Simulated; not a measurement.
## VN3H (0) in a 250-atom cell of C (Fd-3m)

Aim: the structure, spin and electronic states of VN3H in C (Fd-3m) with charge 0. The model is a cell of 250 host atoms with 1 site emptied, 3 N put on sites of the host and 1 H added.

Program: an electronic-structure code. Level of theory: plane-wave PAW DFT, PBEsol; relaxation and single points of a defect supercell. Results are calculated unless marked as measured.

## (1) The structure

The cell holds 250 atoms: 246 C, 3 N and 1 H. Cell: a = 12.565 Å, b = 12.565 Å, c = 12.565 Å, α = 60.0°, β = 60.0°, γ = 60.0°. It derives from C (space group Fd-3m). Nearest the centre at fractional (0.450, 0.450, 0.450): H250 at 0.44 Å, C174 at 1.54 Å, N134 at 1.54 Å, N126 at 1.54 Å, N125 at 1.54 Å, C127 at 2.51 Å, C135 at 2.51 Å, C133 at 2.51 Å.

The host's dielectric constants go in as inputs: 5.87 for the electrons alone, 5.87 with the ions, from a response run on this crystal (DFPT, PBEsol) at that run's own cell.

The cell's shortest repeat is 12.6 Å.

## (2) Relaxation, PBEsol

Each atom starts 0.05 Å or so off its site in a random direction: a symmetric start keeps its symmetry, and would miss off-centre moves and Jahn–Teller distortions. Forces are taken at the zone centre alone.

Contents of q0.relax_smeared/input.yaml:

```yaml
crystal:
  lattice:
    - [0.0, 1.7769015, 1.7769015]
    - [1.7769015, 0.0, 1.7769015]
    - [1.7769015, 1.7769015, 0.0]
  atoms:
    - { symbol: C, position: [0.0, 0.0, 0.0] }
    - { symbol: C, position: [0.25, 0.25, 0.25] }
  supercell: [5, 5, 5]
  defects:
    - { vacancy: 125 }
    - { substitution: { at: 124, symbol: "N" } }
    - { substitution: { at: 126, symbol: "N" } }
    - { substitution: { at: 134, symbol: "N" } }
    - { interstitial: { symbol: H, position: [0.492777, 0.435741, 0.435741] } }
basis:
  ecutwfc: 420
  xc_grid: 2
hamiltonian:
  xc: pbesol
kpoints:
  mp_grid: { grid: [1, 1, 1] }
scf:
  occupations: { method: fermi_dirac, width: 0.01 }
  max_iter: 60
output:
  forces: true
  charged_corrections:
    epsilon: 5.87
    static_epsilon: 5.87
    defect_position: [0.45, 0.45, 0.45]
relax:
  f_tol: 0.01
  max_steps: 80
  random_displacement: { amplitude: 0.05, seed: 7 }
checkpoint:
  write: "../q0.relax_smeared.run"
  compress: false
  write_wavefunctions: true
  write_every: 100000
```

Run with:

```bash
$ dft run input.yaml --threads 4 --pin off --max-ram 18841MiB --backend cpu --events-out ev --progress --plain --runs-dir out
```

Numbers of over 12 decimals in the logs are rounded to 6 here.

The log of the run:

```text
[... repeated set-up lines and file paths are left out, and long positions are rounded to six places ...]
Engine: dft, aarch64-unknown-linux-gnu
Pseudopotentials: kind: paw
Pseudopotential: C, paw, valence charge 4, recommended cutoff 420 eV (normal), C.paw
Pseudopotential: N, paw, valence charge 5, recommended cutoff 420 eV (normal), N.paw
Pseudopotential: H, paw, valence charge 1, recommended cutoff 420 eV (normal), H.paw
Functional definition: PBEsol
  exchange = pbesol_x
  correlation = pbesol_c
Crystal: 250 atoms, lattice volume = 1402.588 Å³
Basis set: ecut = 420 eV, 27317 PW (Γ), exchange–correlation on 180×180×180 points (8 copies of the dense FFT grid, shifted against one another)
Bands: 750, of which v1, the nominal top of the filled ones, is band 500 counted from 1 (499 counted from 0)
Symmetry: 1 space group operations
k-points: 1
Non-local potential: C, projectors of the file, l = 0: 2, l = 1: 2, l = 2: 1
Non-local potential: N, projectors of the file, l = 0: 2, l = 1: 2, l = 2: 1
Non-local potential: H, projectors of the file, l = 0: 2, l = 1: 1
PAW form: soft (Blöchl's): semilocal exchange-correlation on the pseudo side does not see the compensation charge
PAW frozen core: C, regenerated for the run's functional, and the local potential with it (the file was generated under x = pbe(κ = 0.804, μ = 0.219515), c = pbe(β = 0.066725))
PAW frozen core: N, regenerated for the run's functional, and the local potential with it (the file was generated under x = pbe(κ = 0.804, μ = 0.219515), c = pbe(β = 0.066725))
PAW one-centre angular grid: C, 110 points (default); XC on 64 Gauss nodes
PAW one-centre angular grid: N, 110 points (default); XC on 64 Gauss nodes
PAW one-centre angular grid: H, 110 points (default); XC on 64 Gauss nodes
Initial density: superposition of atomic densities (neutral atoms: chi_scale 0, normalization atom), corrected by the library's trained network
Initial wavefunctions: pseudopotential atomic-orbital guess
Functional: x = pbesol(κ = 0.804, μ = 0.123457), c = pbesol(β = 0.046)
SCF iter   1: F=—  HF=-61809.629256 eV  |F-HF|=—  |Δ(HF+E_count)|=         —  Δρ=6.02e-3  dr2=7.93e-1  ethr=1.77e-3  ⟨swp⟩=5.0  Hψ=3085  notcnv=0  defer=136
preconditioner: auto → Resta (q_TF=auto, 2.579 Å⁻¹)  ε∞=4.4  [insulator: Δε(μ)=3.518 eV  Ē_g=17.044 eV  σ=0.010 eV  W_gap=1.00  n_scr=410 (ndim 8)  ℏωp=31.4 eV  f_vac=0.000  D(μ)=0.00/eV (n_scr^D=0)  ε∞_Penn≈4.4]
SCF iter   2: F=—  HF=-61809.467737 eV  |F-HF|=—  |Δ(HF+E_count)|=   1.62e-1  Δρ=3.28e-3  dr2=1.45e-1  ethr=7.93e-5  ⟨swp⟩=2.0  Hψ=875  notcnv=0  defer=244
SCF iter   3: F=—  HF=-61809.432720 eV  |F-HF|=—  |Δ(HF+E_count)|=   3.50e-2  Δρ=8.89e-4  dr2=1.18e-2  ethr=1.45e-5  ⟨swp⟩=2.0  Hψ=1011  notcnv=0  defer=244
SCF iter   4: F=—  HF=-61809.431374 eV  |F-HF|=—  |Δ(HF+E_count)|=   1.35e-3  Δρ=2.64e-4  dr2=6.20e-4  ethr=1.18e-6  ⟨swp⟩=2.0  Hψ=1011  notcnv=0  defer=244
SCF iter   5: F=—  HF=-61809.433926 eV  |F-HF|=—  |Δ(HF+E_count)|=   2.55e-3  Δρ=7.95e-5  dr2=4.21e-5  ethr=6.20e-8  ⟨swp⟩=2.0  Hψ=1250  notcnv=0  defer=244
SCF iter   6: F=—  HF=-61809.433951 eV  |F-HF|=—  |Δ(HF+E_count)|=   2.48e-5  Δρ=1.81e-5  dr2=3.11e-6  ethr=4.21e-9  ⟨swp⟩=2.0  Hψ=1006  notcnv=0  defer=244
SCF iter   7: F=-61809.433951 eV  HF=-61809.433951 eV  |F-HF|=1.04e-9  |Δ(HF+E_count)|=   4.23e-7  Δρ=4.03e-6  dr2=1.41e-7  ethr=2.50e-10  ⟨swp⟩=4.0  Hψ=1758  notcnv=0
SCF 1 converged in 7 iterations: F = -61809.433951 eV  dr2 = 1.41e-7
  greatest PAW one-centre occupation: 0.786 electrons in one spin orbital (limit 2), on the N atom at site 133 (counted from 0), in its partial waves of l = 0
relax step   1: F+E_penalty+E_count = -61809.43395123 eV  Δ(F+E_penalty+E_count) = +0.000e0 eV  max|allowed force component| = 3.617e0 eV/Å  Δτ_max = 0.0000 Å  (7 SCF iters, dr2 threshold 2.50e-6 eV, accepted)
[... the SCF cycles and remarks between the steps are left out from here to the last step ...]
relax step   2: F+E_penalty+E_count = -61821.78513438 eV  Δ(F+E_penalty+E_count) = -1.235e1 eV  max|allowed force component| = 1.702e0 eV/Å  Δτ_max = 0.1202 Å  (5 SCF iters, dr2 threshold 1.00e-4 eV, accepted)
relax step   3: F+E_penalty+E_count = -61824.48084763 eV  Δ(F+E_penalty+E_count) = -2.696e0 eV  max|allowed force component| = 6.614e-1 eV/Å  Δτ_max = 0.0783 Å  (5 SCF iters, dr2 threshold 1.00e-4 eV, accepted)
relax step   4: F+E_penalty+E_count = -61824.49670405 eV  Δ(F+E_penalty+E_count) = -1.586e-2 eV  max|allowed force component| = 3.382e-1 eV/Å  Δτ_max = 0.0447 Å  (4 SCF iters, dr2 threshold 6.60e-5 eV, accepted)
relax step   5: F+E_penalty+E_count = -61824.50206031 eV  Δ(F+E_penalty+E_count) = -5.356e-3 eV  max|allowed force component| = 1.479e-1 eV/Å  Δτ_max = 0.0119 Å  (4 SCF iters, dr2 threshold 1.73e-5 eV, accepted)
relax step   6: F+E_penalty+E_count = -61824.50882928 eV  Δ(F+E_penalty+E_count) = -6.769e-3 eV  max|allowed force component| = 1.276e-2 eV/Å  Δτ_max = 0.0048 Å  (4 SCF iters, dr2 threshold 4.19e-6 eV, accepted)
relax step   7: F+E_penalty+E_count = -61824.50882944 eV  Δ(F+E_penalty+E_count) = -1.608e-7 eV  max|allowed force component| = 1.281e-2 eV/Å  Δτ_max = 0.0000 Å  (3 SCF iters, accepted)
SCF iter   1: F=—  HF=-61824.506392 eV  |F-HF|=—  |Δ(HF+E_count)|=         —  Δρ=5.28e-5  dr2=2.48e-5  ethr=1.44e-8  ⟨swp⟩=5.0  Hψ=1720  notcnv=0  defer=244
SCF iter   2: F=—  HF=-61824.508886 eV  |F-HF|=—  |Δ(HF+E_count)|=   2.49e-3  Δρ=2.48e-5  dr2=4.25e-6  ethr=2.48e-9  ⟨swp⟩=2.0  Hψ=956  notcnv=0  defer=244
SCF iter   3: F=—  HF=-61824.508885 eV  |F-HF|=—  |Δ(HF+E_count)|=   1.21e-6  Δρ=4.70e-6  dr2=1.90e-7  ethr=4.25e-10  ⟨swp⟩=2.0  Hψ=894  notcnv=0  defer=244
SCF iter   4: F=-61824.508885 eV  HF=-61824.508885 eV  |F-HF|=5.47e-9  |Δ(HF+E_count)|=   3.99e-8  Δρ=1.03e-6  dr2=1.23e-8  ethr=1.00e-11  ⟨swp⟩=4.0  Hψ=1802  notcnv=0
SCF 8 converged in 4 iterations: F = -61824.508885 eV  dr2 = 1.23e-8
relax step   8: F+E_penalty+E_count = -61824.50888507 eV  Δ(F+E_penalty+E_count) = -5.564e-5 eV  max|allowed force component| = 2.420e-3 eV/Å  Δτ_max = 0.0008 Å  (4 SCF iters, accepted)
NSCF: frozen V_eff on 1 k-points
the band table was solved once a step of the walk had ended and its energy, with any forces and stress, was formed, with the checks that follow a solve (3134 applications of the Hamiltonian). They found nothing against the state; [...]
SCF converged after 4 iterations
Free energy (F): -61824.508885 eV
Harris-Foulkes:  -61824.508885 eV  (|F-HF|=5.47e-9)
Internal energy: -61824.508885 eV  (E = F + TS)
E sigma→0 (E₀):  -61824.508885 eV
Fermi energy:    15.539891 eV
--- Per-component energies (eV) ---
  E_band       = 4348.552620
  E_kinetic    = 23147.627179
  E_local      = -15484.543580  (includes V_loc(G=0)·N_el)
  E_nonlocal   = 6715.044141
  E_hartree    = 3395.821113
  E_xc         = -12104.886775
  E_vxc        = -15080.487084  (∫ρ·V_xc dr)
  E_paw        = -23831.301942  (= ΣΔE_a)
  E_vpaw       = -1740.731948  (= ΣTr[D̂ρ^β])
  E_aug_tail   = 0.001110  (compensation charges beyond the density's cutoff)
  E_ewald      = -43667.545152
  E_core_change = 5.275021  (= ΣΔE_core)
  E_smearing   = -0.000000  (= −TS)
  E_closure    = -0.000000  (closes the sum)
  Σ components = -61824.508885   (vs F -61824.508885, Δ=0.00e0)
--- Forces (eV/Å), atoms counted from 1 ---
  atom   1  C      0.00002436     0.00012264    -0.00008824
  atom   2  C     -0.00033939    -0.00013653    -0.00009592
  [... 73 atoms left out ...]
  atom  76  C     -0.00115283     0.00079878     0.00049170
  [... 1 atom left out ...]
  atom  78  C     -0.00091517     0.00034364     0.00036102
  [... 39 atoms left out ...]
  atom 118  C      0.00008488    -0.00017856     0.00147156
  [... 6 atoms left out ...]
  atom 125  N     -0.00012485     0.00000138    -0.00129501
  atom 126  N      0.00052394     0.00005627    -0.00127162
  [... 7 atoms left out ...]
  atom 134  N      0.00093032    -0.00112318    -0.00069521
  [... 30 atoms left out ...]
  atom 165  C     -0.00051502     0.00070690    -0.00027789
  [... 8 atoms left out ...]
  atom 174  C      0.00242006    -0.00148195    -0.00151852
  atom 175  C     -0.00033137     0.00052404     0.00027503
  [... 74 atoms left out ...]
  atom 250  H     -0.00143389     0.00038096     0.00049952
  max |Σ_I F_I| component: 1.79e-5 eV/Å
--- Band table (eV) ---
  k-point 0: bands = ["-8.3407", "-7.5251", "-7.4147", "-7.4146", [... 742 left out ...] "24.2817", "24.2829", "24.2829", "24.2859"]
--- Relaxed structure (8 steps of the walk, 8 accepted, 0 SCFs on fresh bases) ---
  F+E_penalty+E_count = -61824.50888507 eV   max|allowed force component| = 2.420e-3 eV/Å
  atoms:
    - { symbol: C, position: [3.937289757235179e-5, 6.539165640585129e-5, 0.000205] }
    - { symbol: C, position: [0.050021, 0.050064, 0.050205] }
    [... 73 atoms left out ...]
    - { symbol: C, position: [0.253222, 0.447846, 0.447983] }
    [... 1 atom left out ...]
    - { symbol: C, position: [0.253224, 0.447845, 0.651465] }
    [... 39 atoms left out ...]
    - { symbol: C, position: [0.448120, 0.252520, 0.651792] }
    [... 6 atoms left out ...]
    - { symbol: N, position: [0.395944, 0.395736, 0.395871] }
    - { symbol: N, position: [0.395945, 0.395734, 0.612964] }
    [... 7 atoms left out ...]
    - { symbol: N, position: [0.395945, 0.612826, 0.395872] }
    [... 30 atoms left out ...]
    - { symbol: C, position: [0.651440, 0.249968, 0.449553] }
    [... 8 atoms left out ...]
    - { symbol: C, position: [0.608610, 0.397209, 0.397348] }
    - { symbol: C, position: [0.651442, 0.449414, 0.449553] }
    [... 74 atoms left out ...]
    - { symbol: H, position: [0.502928, 0.432442, 0.432584] }
```

The job ended after 3.8 min (4 threads of Arm Neoverse V1, shared host; peak memory 3.4 GiB).

The steps of the relaxation:

```
step  energy less that of the first step (eV)  largest force component (eV/Å)
   1                                   0.0000                          3.6168
   2                                 -12.3512                          1.7024
   3                                 -15.0469                          0.6614
   4                                 -15.0628                          0.3382
   5                                 -15.0681                          0.1479
   6                                 -15.0749                          0.0128
   7                                 -15.0749                          0.0128
   8                                 -15.0749                          0.0024
```

The atoms that moved most (Å, from the sites as typed, ahead of the random displacement, the mean shift of all atoms taken out):

```csv
atom,dx,dy,dz,length
N134,0.075,-0.075,0.077,0.131
N126,0.075,0.077,-0.075,0.131
N125,-0.077,-0.075,-0.075,0.131
H250,-0.059,0.060,0.060,0.103
C174,-0.050,0.050,0.050,0.087
C78,-0.008,0.039,0.008,0.041
C86,-0.008,0.008,0.039,0.041
C76,-0.039,0.008,0.008,0.041
```

The largest force component ends at 0.0024 eV/Å, within the tolerance of 0.01 eV/Å. The energy fell by 15.07 eV, counted from the randomly displaced start.

The atoms nearest to the centre after the run:

```
atom  distance (Å)
H250         0.543
C174         1.627
N125         1.667
N134         1.670
N126         1.672
 C76         2.499
 C86         2.501
 C78         2.502
C124         2.504
C116         2.505
C133         2.507
C118         2.509
C135         2.510
C127         2.511
C173         2.521
C165         2.522
```

Neighbours of the added atoms: H250: C174 1.08, N126 1.92, N134 1.92 Å.

[end of part 1 of 2]

[Logs are printed without paths, hosts, clocks, repeated set-up lines and the standing remarks that a program may print on its own settings, such as how far it seeks lower states.]

[Hosts, paths, dates, database ids (printed as entryN), source tags and the programs' standing remarks are cut or masked in the printed files.]

[A defect's name tells the site on which it was built; relaxed atoms can leave that site.]

[For some hosts the program warned that the k-mesh of the response run may be too coarse for force constants and the static dielectric constant; such warnings are not shown here.]
